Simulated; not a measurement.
# Monolayer T-TaSe2: surface electronic structure, part 2 of 3

Aim: the bands that angle-resolved photoemission would see on monolayer T-TaSe2, and the vacuum level. The plain 1×1 cell leaves out the charge-density wave that the real sheet forms. Spin–orbit coupling is left out of the bands unless a step names it.

DFT, PBEsol, plane-wave PAW, default files, scalar-relativistic.

So far, work function, upper face (eV): step 2 (relaxing the atoms) 4.70.

## 3. Bands by layer (continued)

A(k,E), total, spin up over k along the path and E. Zero: Fermi level.

Ten even steps from '_' (0.03 eV⁻¹) to '@' (4.80 eV⁻¹), each cell a mean:
```
..::..____..::::____________________..==++----::::--==++--..
**--..________::::..__________..--++++::..____________..==**
--==++==--::::::--==::______::++==..____________________::--
____..------::::..::++==::==++::______________________::..__
__________::::--------**@@**--::..__________________::..____
____________________..==**++....::::..____________::..______
____________________::--..----..__..::--::......::__________
________________..::--______--::::......::::----..__________
____________::------::______::----====----------..__________
________..::....--==--::..::--==..::--::....__..::..________
____..::::..::----..__..::..__..::____..----------==::..____
------....====--::::::::--::::::==--::::::::......::--------
##**++++**--..::::..--======--....--....::----------++****##
....--++--..::::..::::______::::....::..::----------==--....
..::::....--::::::..__________..::::----::............::::..
++==------++++::__________________..--------------------==++
==--::::--::..::::______________..::--::..____________..::==
....::..________..::::......::::..____..::..__________::::..
____________________..::::::..____________::::....::::..____
____________________________________________..::::..________
____________________________________________________________
____________________________________________________________
```
Columns: k along the path (Å⁻¹) from 0 to 2.84; rows upwards: E (eV) from -7.7 to 2.13.

A(k,E), total, spin dn over k along the path and E. Zero: Fermi level.

Ten even steps from '_' (0.03 eV⁻¹) to '@' (4.80 eV⁻¹), each cell a mean:
```
..::..____..::::____________________..==++----::::--==++--..
**--..________::::..__________..--++++::..____________..==**
--==++==--::::::--==::______::++==..____________________::--
____..------::::..::++==::==++::______________________::..__
__________::::--------**@@**--::..__________________::..____
____________________..==**++....::::..____________::..______
____________________::--..----..__..::--::......::__________
________________..::--______--::::......::::----..__________
____________::------::______::----====----------..__________
________..::....--==--::..::--==..::--::....__..::..________
____..::::..::----..__..::..__..::____..----------==::..____
------....====--::::::::--::::::==--::::::::......::--------
##**++++**--..::::..--======--....--....::----------++****##
....--++--..::::..::::______::::....::..::----------==--....
..::::....--::::::..__________..::::----::............::::..
++==------++++::__________________..--------------------==++
==--::::--::..::::______________..::--::..____________..::==
....::..________..::::......::::..____..::..__________::::..
____________________..::::::..____________::::....::::..____
____________________________________________..::::..________
____________________________________________________________
____________________________________________________________
```
Columns: k along the path (Å⁻¹) from 0 to 2.84; rows upwards: E (eV) from -7.7 to 2.13.

A(k,E), top over k along the path and E. Zero: Fermi level.

Values in eV⁻¹, 12 rows by 16 columns, each cell a mean:
```
0.40 0.12 0.08 0.23 0.26 0.08 0.05 0.06 0.17 0.49 0.44 0.14 0.03 0.07 0.25 0.45
0.32 0.54 0.52 0.45 0.58 0.68 0.22 0.50 0.67 0.25 0.06 0.02 0.02 0.03 0.13 0.26
0.03 0.06 0.17 0.29 0.32 0.47 1.37 0.75 0.32 0.12 0.05 0.04 0.04 0.18 0.26 0.04
0.03 0.03 0.04 0.08 0.12 0.55 0.75 0.84 0.34 0.32 0.34 0.31 0.32 0.28 0.04 0.03
0.04 0.05 0.14 0.57 0.79 0.80 0.14 0.42 0.94 0.94 0.68 0.74 0.76 0.16 0.05 0.04
0.13 0.40 0.68 0.58 0.86 0.57 0.62 0.57 0.62 0.43 0.73 0.62 0.60 0.91 0.36 0.13
1.56 1.07 1.00 0.81 0.59 0.46 0.63 0.55 0.52 0.69 0.52 0.64 0.62 0.77 1.27 1.57
0.45 1.06 0.77 0.61 0.40 0.34 0.11 0.22 0.40 0.52 0.62 0.62 0.64 0.70 0.90 0.46
1.19 0.68 0.85 0.91 0.33 0.07 0.04 0.05 0.14 0.62 0.74 0.65 0.69 0.67 0.66 1.17
0.54 0.60 0.33 0.12 0.36 0.42 0.35 0.39 0.43 0.26 0.40 0.32 0.12 0.16 0.48 0.54
0.05 0.06 0.04 0.03 0.03 0.08 0.16 0.12 0.05 0.03 0.05 0.30 0.50 0.47 0.19 0.06
0.02 0.02 0.02 0.01 0.01 0.02 0.02 0.02 0.01 0.01 0.02 0.03 0.05 0.04 0.03 0.02
```
Columns: k along the path (Å⁻¹) from 0 to 2.84; rows upwards: E (eV) from -7.7 to 2.13.

A(k,E), middle over k along the path and E. Zero: Fermi level.

Ten even steps from '0' (0.02 eV⁻¹) to '9' (4.72 eV⁻¹), each cell a mean:
```
243111320000000001257655557841
841100023100000135631100001268
566432223420002542000000000035
011344221244244200000000000220
000012333336963210000000002100
000000000012331122100000021000
000000000012012101232111200000
000000000120001111011222000000
000000011110001112211111000000
000001012211011100110000100000
000100121001110010001111121000
121002211222322232211111111121
443331011134443111111222222344
011321110220001210112222233210
011012122100000022221011100110
322223420000000001211111111123
211111122000000012220000000012
001000001221112210001000000110
000000000012221000000110011000
000000000000000000000001100000
000000000000000000000000000000
000000000000000000000000000000
```
Columns: k along the path (Å⁻¹) from 0 to 2.84; rows upwards: E (eV) from -7.7 to 2.13.

Peaks of A(k,E) at the labelled points: for each region the eleven nearest the zero at most, each over 6 % of that point's highest, and the highest may be left out; weight and spread sum the levels within three half widths or 0.3 eV, so near peaks share levels. Peaks of the spectral function, the first 40 of 48 rows:

```csv
point,weight on,E (eV),A (1/eV),weight near the peak,rms spread of levels (eV)
K,total,-5.24,5.964,6,0.151
K,total,-4.94,9.351,6,0.151
K,total,-3.34,12.76,6,0.008
K,total,1.48,9.559,6,0.127
K,top,-5.24,1.72,1.632,0.154
K,top,-4.96,2.444,1.632,0.154
K,top,-3.34,3.755,1.767,0.008
K,top,1.48,1.288,0.667,0.089
K,middle,-4.94,2.492,1.42,0.133
K,middle,-3.36,3.687,1.725,0.005
K,middle,1.26,4.639,4.011,0.131
K,middle,1.48,6.054,4.011,0.131
Γ,total,-6.02,4.291,2,0
Γ,total,-3.26,8.648,4,0
Γ,total,-2.42,4.57,2,0
Γ,total,-0.14,11.29,10,0.153
Γ,total,0.12,13.49,10,0.153
Γ,top,-6.02,0.972,0.454,0
Γ,top,-3.26,1.333,0.605,0
Γ,top,-2.4,1.346,0.609,0
Γ,top,-0.16,3.358,2.084,0.155
Γ,middle,-6.02,2.079,0.971,0
Γ,middle,-3.26,4.441,2.076,0
Γ,middle,-2.42,1.02,0.404,0
Γ,middle,0.12,7.43,3.957,0.088
M,total,-6.46,4.317,2,0
M,total,-4.74,4.54,2,0
M,total,-4.02,4.753,2,0
M,total,-3.4,4.749,2,0
M,total,-2.64,4.609,2,0
M,total,-1.58,4.742,2,0
M,total,-1.08,4.689,2,0
M,total,2.1,4.628,2,0
M,top,-6.46,1.108,0.512,0
M,top,-4.74,1.519,0.683,0
M,top,-4.02,1.141,0.472,0
M,top,-3.4,1.087,0.449,0
M,top,-2.64,1.323,0.581,0
M,top,-1.58,1.535,0.678,0
M,top,-1.08,0.846,0.332,0
```

The DOS has structure finer than the step of the table below, so its rows give means over 0.5 eV, whole bins alone (the curve runs from -16.5 to 4.88 eV). Peaks (eV: height): total -13.22: 4.97, -4.83: 4.73, -3.42: 4.56, 4.58: 3.13; Se 4p -4.83: 3.55, -3.52: 2.94, -2.62: 2.36, 3.98: 1.08; Ta 5d 0.17: 1.55, 1.57: 2.01, 1.98: 2.44, 2.38: 2.38; Se 4s -13.22: 4.11; Ta 6s -5.72: 0.237, -5.22: 0.229, 2.38: 0.197, 4.38: 0.367.

* holds the states left over by the projection beside any projected weight of its own. DOS against E, zero at the Fermi level; means over each step; values in states/eV/cell:

```csv
E (eV),total,Se 4p,Ta 5d,Se 4s,Ta 6s,Ta 6p*
-15.5,0,0,0,0,0,0
-15.0,0.0240,3.9e-4,2.9e-6,0.0152,0.00834,1.7e-5
-14.5,0.476,0.0108,6.1e-4,0.313,0.151,0.00114
-14.0,0.718,0.0241,0.00846,0.514,0.166,0.00399
-13.5,2.74,0.0535,0.245,2.27,0.150,0.0168
-13.0,3.77,0.0494,0.387,3.24,0.0599,0.0237
-12.5,0.277,0.00345,0.0136,0.255,0.00156,0.00240
-12.0,0,0,0,0,0,0
-11.5,0,0,0,0,0,0
-11.0,0,0,0,0,0,0
-10.5,0,0,0,0,0,0
-10.0,0,0,0,0,0,0
-9.5,0,0,0,0,0,0
-9.0,0,0,0,0,0,0
-8.5,0,0,0,0,0,0
-8.0,0,0,0,0,0,0
-7.5,0,0,0,0,0,0
-7.0,7.1e-4,4.2e-4,1.7e-4,5.0e-6,1.1e-4,6.5e-6
-6.5,0.356,0.208,0.0852,0.00511,0.0538,0.00360
-6.0,1.19,0.693,0.273,0.0482,0.157,0.0131
-5.5,1.63,0.959,0.341,0.103,0.205,0.0187
-5.0,2.82,1.97,0.584,0.0911,0.118,0.0609
-4.5,2.09,1.47,0.510,0.0243,0.0404,0.0445
-4.0,2.81,1.79,0.858,0.0816,0.0336,0.0483
-3.5,3.96,2.50,1.27,0.105,0.0287,0.0521
-3.0,2.78,1.80,0.857,0.0522,0.0184,0.0503
-2.5,2.56,2.09,0.331,0.0588,0.0214,0.0599
-2.0,2.14,1.74,0.313,0.0355,0.0122,0.0417
-1.5,1.21,0.975,0.206,0.00362,0.00120,0.0260
-1.0,0.692,0.275,0.383,0.0139,0.00918,0.0121
-0.5,1.14,0.401,0.698,0.0113,0.00807,0.0247
0.0,1.60,0.412,1.13,0.0125,0.00992,0.0374
0.5,1.06,0.336,0.688,0.00211,0.00734,0.0234
1.0,1.99,0.728,1.20,0.00465,0.0159,0.0507
1.5,2.07,0.541,1.45,0.00554,0.0254,0.0523
2.0,2.31,0.307,1.89,0.00449,0.0681,0.0403
2.5,1.56,0.135,1.30,0.00221,0.108,0.0192
3.0,1.47,0.457,0.776,0.0640,0.0102,0.159
3.5,2.14,0.741,1.06,0.0673,0.0176,0.254
4.0,2.29,0.823,0.945,0.0680,0.129,0.326
4.5,2.56,0.618,0.769,0.0976,0.239,0.832
```

This run's widths, added to any smearing of the DOS itself: Gaussian 0.35 eV, Lorentzian 0.2 eV plus 0.05 an eV of depth. Intensity against binding energy, zero at the Fermi level; values in % of the maximum within 13 eV:

```csv
binding energy (eV),60 eV,400 eV,1486.7 eV,9251.7 eV
-1,2.09,1.83,1.93,1.24
0,34.1,18.4,23.8,14.3
1,33.4,24.6,27.6,16.5
2,39.9,63.1,55.1,31.5
3,76.3,82.9,80.6,47.4
4,74.9,78.8,77.5,46.6
5,52.3,67.0,62.3,39.2
6,25.6,30.7,29.3,20.4
7,4.68,5.68,5.43,4.00
8,1.98,2.59,2.46,2.19
9,1.51,2.18,2.06,2.25
10,1.66,2.64,2.49,3.20
11,2.69,4.64,4.35,6.17
12,8.01,14.4,13.5,20.1
13,41.4,73.5,69.0,103
14,18.5,35.8,33.3,51.3
15,4.87,9.72,8.99,14.0
16,1.77,3.32,3.09,4.65
```

Maxima picked by a test of local sharpness, so broad peaks and shoulders can be missing; peaks within 0.45 eV of a curve's cut are left out. Valence peaks, by row:

```csv
photon energy (eV),binding energy (eV),height (% of the maximum within 13 eV),main shell,its share (%)
60,13.2,44.29,Se 4s,65.03
60,4.75,58.1,Ta 5d,72.81
60,3.4,100,Ta 5d,80.66
60,0.35,54.99,Ta 5d,93.22
400,13.2,78.4,Se 4s,91.35
400,4.8,73.96,Se 4p,76.47
400,3.4,100,Se 4p,69.23
400,0.4,31.14,Ta 5d,54.03
1487,13.2,73.7,Se 4s,86.51
1487,4.8,68.6,Se 4p,60.99
1487,3.4,100,Se 4p,51.21
1487,0.35,39.24,Ta 5d,73.12
9252,13.2,110.4,Se 4s,93.43
9252,4.8,41.6,Se 4p,51.42
9252,3.4,59.53,Ta 5d,45.56
9252,0.35,23.54,Ta 5d,73.24
```

From the Fermi level. Table of planar mean, electrostatic potential by z:

z (Å), planar mean, electrostatic potential (eV) and a bar from the least value:
```
      0.0        4.7 ##############################
      0.5        4.7 ##############################
      1.0        4.7 ##############################
      1.5        4.7 ##############################
      2.0        4.7 ##############################
      2.5        4.7 ##############################
      3.0        4.7 ##############################
      3.5        4.7 ##############################
      4.0        4.7 ##############################
      4.5        4.7 ##############################
      5.0        4.7 ##############################
      5.5        4.6 ##############################
      6.0        4.2 #############################
      6.5        2.3 ##########################
      7.0       -2.6 ###################
      7.5       -4.2 ################
      8.0       -5.5 ##############
      8.5       -7.9 ##########
      9.0      -14.5 
      9.5      -11.8 ####
     10.0       -6.4 #############
     10.5       -4.8 ###############
     11.0       -3.7 #################
     11.5       -0.5 ######################
     12.0        3.6 ############################
     12.5        4.5 ##############################
     13.0        4.6 ##############################
     13.5        4.7 ##############################
     14.0        4.7 ##############################
     14.5        4.7 ##############################
     15.0        4.7 ##############################
     15.5        4.7 ##############################
     16.0        4.7 ##############################
     16.5        4.7 ##############################
     17.0        4.7 ##############################
     17.5        4.7 ##############################
     18.0        4.7 ##############################
```

Shapes are the site's partial DOS without matrix elements, which overweights lines from ligand s bands. Intensity against emission energy less the core level's binding energy, zero at the Fermi level; read off at these points; values in % of the unpolarised maximum:

```csv
emission energy less the core level's binding energy (eV),Se K-beta valence,"Se K-beta valence, E along x","Se K-beta valence, E along y","Se K-beta valence, E along z",Se L3-N1,Ta L-beta5
-16.0,2.08,2.04,2.04,2.14,12.4,10.5
-15.0,2.68,2.63,2.63,2.77,29.6,13.7
-14.0,3.47,3.42,3.42,3.56,72.0,17.1
-13.0,4.09,4.04,4.04,4.19,96.7,19.3
-12.0,4.56,4.52,4.52,4.63,44.1,19.9
-11.0,5.47,5.47,5.47,5.47,16.6,20.4
-10.0,7.22,7.27,7.27,7.11,8.24,22.6
-9.0,10.4,10.5,10.5,10.0,5.05,27.5
-8.0,16.4,16.9,16.9,15.6,3.68,36.0
-7.0,29.1,30.1,30.1,27.0,3.58,49.3
-6.0,51.8,53.0,53.0,49.2,5.64,66.9
-5.0,78.3,78.2,78.2,78.5,6.98,85.3
-4.0,96.2,92.8,92.8,103,6.88,97.9
-3.4,100.0,95.8,95.8,108,6.85,100.0
-3.3,99.9,95.7,95.7,108,6.73,99.9
-3.0,98.7,94.2,94.2,107,6.22,98.9
-2.0,81.5,77.4,77.4,89.6,3.98,90.2
-1.0,52.8,51.2,51.2,55.8,2.21,77.5
0.0,30.4,29.6,29.6,31.8,1.40,62.3
1.0,17.0,16.5,16.5,17.9,0.800,45.9
```

Sums over each group's atoms; left-over states aren't shared out by site. Site centres, by row:

```csv
group,element,shell,occupied states,centre of occupied part (eV),centre up to the window's top (eV)
layer 1,Se,4s,1.812,-12.48,-11.73
layer 1,Se,4p,4.297,-3.558,-2.157
layer 2,Ta,6s,0.6242,-8.838,-4.582
layer 2,Ta,5d,3.901,-3.958,-0.3254
layer 3,Se,4s,1.812,-12.48,-11.73
layer 3,Se,4p,4.297,-3.558,-2.157
```

Window up to 4.9 eV. Shell moments, by row:

```csv
element,shell,occupied states an atom,centre of occupied part (eV),rms width of occupied part (eV),centre up to the window's top (eV),rms width up to the window's top (eV)
Se,4s,1.812,-12.48,2.705,-11.73,4.306
Se,4p,4.297,-3.558,1.662,-2.157,3.053
Ta,6s,0.6242,-8.838,4.517,-4.582,6.945
Ta,6p*,0.2593,-4.185,3.243,2.339,3.668
Ta,5d,3.901,-3.958,3.233,-0.3254,3.84
```

Cost of the run (SCF, states at listed k-points, fields at the nuclei and DOS, PBEsol, spin-polarised, TaSe2, 3 atoms, k-mesh 12×12×1, cutoff 420 eV): 18 s of wall time on 2 threads of Arm Neoverse V2, shared host.

(Part 2 of 3 ends here.)

[Logs are printed without paths, hosts, clocks, repeated set-up lines and the standing remarks that a program may print on its own settings, such as how far it seeks lower states.]

[Hosts, paths, dates, database ids (printed as entryN), source tags and the programs' standing remarks are cut or masked in the printed files.]

[Maps of the electrostatic potential energy from the program leave out the sawtooth potential of an applied field or a dipole correction, so their vacuum need not be flat; work functions include it.]
